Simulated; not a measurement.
# G0W0 on several functionals: HfS2 (P-3m1)

Aim: G0W0 for HfS2 (P-3m1) on several starting functionals, at one mesh, band count and screening cutoff.

Calculated with an electronic-structure code; G0W0 on several functionals, plane waves, PAW.

Report form: the programs' logs are mostly left out.

In doubt: masses and optical values from hybrid runs of this build are listed as unsure (step 4), which bears on the screening that GW takes from such a start.

### 1. Starting point

It takes space group P-3m1 (No. 164, trigonal). Conventional cell: a = 3.635 Å, b = 3.635 Å, c = 5.850 Å, α = 90.00°, β = 90.00°, γ = 120.00°. Nearest to Hf lie 6 S at 2.55 Å. Nearest to S lie 3 Hf at 2.55 Å. Farther neighbours and most contacts between anions are not listed.

Geometry: measured lattice cell, ions relaxed with PBE; the structure entry is the Materials Project's. The runs that relaxed it are not among those shown. Spin-orbit coupling is left out unless a step names it.

### 2. G0W0 on LDA

Now the one-shot GW correction: screening in the RPA, then the self-energy of the levels asked for. This step takes PAW set soft_1 files.

This step: G0W0 on LDA, plane waves, PAW; PAW set soft_1.

File input.yaml:

```yaml
crystal:
  lattice:
    - [3.635, 0.0, 0.0]
    - [-1.8175, 3.148002, 0.0]
    - [0.0, 0.0, 5.85]
  atoms:
    - { symbol: Hf, position: [0.0, 0.0, 0.0] }
    - { symbol: S, position: [0.6666666667, 0.3333333333, 0.753059903] }
    - { symbol: S, position: [0.3333333333, 0.6666666667, 0.246940097] }
kpoints:
  mp_grid: { grid: [6, 6, 4] }
hamiltonian:
  xc: lda
  pseudopotentials: { kind: paw, paw: { folder: soft_1 }, xc_functional: pbe }
scf:
  occupations: { method: fixed }
gw:
  n_empty_bands: 199
  ecut_chi: 120
  qp_bands: [v2, c2]
  qp_kpoints: band_edges
  screening: { model: contour_deformation }
```

Command:

```
> dft run input.yaml --threads 3 --pin off --max-ram 92160MiB --backend cuda --events-out ev --progress --plain --runs-dir out --devices 1 --max-vram 13GiB
```

Run time: 39 s. Hardware: 1 × NVIDIA H100 80GB HBM3 (shared by 6 runs) with 3 threads of AMD EPYC 7R13 (Zen 3), shared host; peak memory 1.3 GiB.

Numbers from this step:

```
bands summed                                 : 218
RPA ε∞ on this mesh (eigenvalues)            : 5.421, 13.05, 13.05
plane waves in the screening matrix          : 197
q-points in the mesh                         : 144
G0W0 gap on the mesh                         : 1.829 eV
k of the valence top                         : 0, 0, 0
k of the conduction bottom                   : 0, -0.5, -0.5
starting gap on the mesh                     : 0.8297 eV
Z at the valence top                         : 0.7397
Z at the conduction bottom                   : 0.7575
least direct G0W0 gap on the computed points : 2.743 eV
```

The gap on the mesh goes from 0.83 eV to 1.83 eV, a correction of +1.00 eV. Between the two edge states, bare exchange in place of the xc potential would open the gap by 6.83 eV, and correlation takes back 5.83 eV.

### 3. G0W0 on PBE

The same correction from a different start measures what one shot leaves open.

This step: G0W0 on PBE, plane waves, PAW; PAW set soft_1.

input.yaml: that of step 2 with these lines changed.

```diff
@@ -12,4 +12,4 @@
 hamiltonian:
-  xc: lda
-  pseudopotentials: { kind: paw, paw: { folder: soft_1 }, xc_functional: pbe }
+  xc: pbe
+  pseudopotentials: { kind: paw, paw: { folder: soft_1 } }
 scf:
```

The job ended after 30 s (1 × NVIDIA H100 80GB HBM3 (shared by 6 runs) with 3 threads; peak memory 1.3 GiB; 35 s of CPU time).

This step gave:

```
bands summed                                 : 218
RPA ε∞ on this mesh (eigenvalues)            : 4.989, 11.45, 11.45
plane waves in the screening matrix          : 197
q-points in the mesh                         : 144
G0W0 gap on the mesh                         : 1.858 eV
k of the valence top                         : 0, 0, 0
k of the conduction bottom                   : 0, -0.5, -0.5
starting gap on the mesh                     : 0.9897 eV
Z at the valence top                         : 0.7435
Z at the conduction bottom                   : 0.7620
least direct G0W0 gap on the computed points : 2.779 eV
```

Against the run with 6×6×4 mesh, 199 empty bands, screening to 120 eV, PAW set soft_1 files on LDA, the gap moves by +0.03 eV, while the start moved by +0.16 eV.

### 4. G0W0 on HSE06

This step: G0W0 on HSE06, plane waves, PAW; PAW set soft_1.

input.yaml: that of step 3 with these lines changed.

```diff
@@ -12,3 +12,3 @@
 hamiltonian:
-  xc: pbe
+  xc: hse06
   pseudopotentials: { kind: paw, paw: { folder: soft_1 } }
```

The job ended after 73 s (1 × NVIDIA H100 80GB HBM3 (shared by 6 runs) with 3 threads; peak memory 1.6 GiB).

This step gave:

```yaml
bands_summed: 218
rpa_eps_infinity_on_this_mesh_eigenvalues: 4.112, 7.593, 7.593
plane_waves_in_the_screening_matrix: 197
g0w0_gap_on_the_mesh: 2.228 eV
k_of_the_valence_top: 0, 0, 0
k_of_the_conduction_bottom: 0, -0.5, -0.5
starting_gap_on_the_mesh: 1.817 eV
least_direct_g0w0_gap_on_the_computed_points: 3.196 eV
```

Against the run with 6×6×4 mesh, 199 empty bands, screening to 120 eV, PAW set soft_1 files on PBE, the gap moves by +0.37 eV, while the start moved by +0.83 eV.

### 5. The starts together

All on the 6×6×4 mesh with 199 empty bands and screening to 120 eV. Times are wall times on 1 × NVIDIA H100 80GB HBM3 (shared by 6 runs) with 3 threads of AMD EPYC 7R13 (Zen 3), shared host, good to a factor of about two.

| start | starting gap (eV) | shift (eV) | G0W0 gap (eV) | RPA ε∞ (harmonic mean) | Z (valence, conduction) | time |
| --- | --- | --- | --- | --- | --- | --- |
| LDA | 0.83 | +1.00 | 1.83 | 8.88 | 0.74, 0.76 | 39 s |
| PBE | 0.99 | +0.87 | 1.86 | 8.00 | 0.74, 0.76 | 30 s |
| HSE06 | 1.82 | +0.41 | 2.23 | 5.92 | 0.78, 0.80 | 73 s |

The parts of the quasiparticle energy at the two band edges (eV; QP = start + Σx + Σc − Vxc):

| run | edge | start | Σx | Σc | Vxc | Z | QP |
| --- | --- | --- | --- | --- | --- | --- | --- |
| LDA | valence top | 8.32 | -18.35 | 1.72 | -16.23 | 0.74 | 7.92 |
| LDA | conduction bottom | 9.15 | -10.13 | -4.11 | -14.84 | 0.76 | 9.75 |
| PBE | valence top | 8.55 | -18.42 | 1.80 | -16.09 | 0.74 | 8.01 |
| PBE | conduction bottom | 9.54 | -10.06 | -4.03 | -14.42 | 0.76 | 9.87 |
| HSE06 | valence top | 8.02 | -18.41 | 1.66 | -16.54 | 0.78 | 7.80 |
| HSE06 | conduction bottom | 9.84 | -9.60 | -3.94 | -13.73 | 0.80 | 10.03 |

For a hybrid start, Vxc holds its share of exact exchange.

### 6. Results

- G0W0@LDA: 1.83 eV (start 0.83 eV)
- G0W0@PBE: 1.86 eV (start 0.99 eV)
- G0W0@HSE06: 2.23 eV (start 1.82 eV)
- known limits: not at the basis limit; no spin-orbit coupling; coarse k mesh

In words: The starting gaps span 0.99 eV and the G0W0 gaps 0.40 eV. Between LDA and HSE06, 0.40 eV of the 0.99 eV survives, 40 %. HSE06 screens less than LDA (ε∞ 5.92 against 8.88). Of the 0.40 eV by which its G0W0 gap is higher, the correlation part gives +0.24 eV, and exchange with the one-particle terms, which follow the orbitals, +0.16 eV. The smallest correction, +0.41 eV, is on HSE06, the start nearest to reproducing itself. Bands and cutoff are finite, so the gap is not at the basis limit. The miss can reach some tenths of an eV and take either sign; the mesh is an error of its own. The 6×6×4 mesh is coarse for this cell (its supercell is 22 Å along the shortest edge). The RPA ε∞ on it, from the LDA start, is 5.42 and 13.05; such meshes misread the long-range screening, most where the gap is narrow. The many-body steps are scalar-relativistic: spin-orbit coupling is not in them.

[Paths, hosts, dates, memory and timing lines, banners, echoed tables and standing remarks are left out of the program output.]

[Logs are printed without paths, hosts, clocks, repeated set-up lines and the standing remarks that a program may print on its own settings, such as how far it seeks lower states.]

[Runs of the session that timed out or met a known fault of the program may be left out.]

[Cells called generated may have been cut or substituted from an entry of the Crystallography Open Database or the Materials Project.]

[Hosts, paths, dates, database ids (printed as entryN), source tags and the programs' standing remarks are cut or masked in the printed files.]
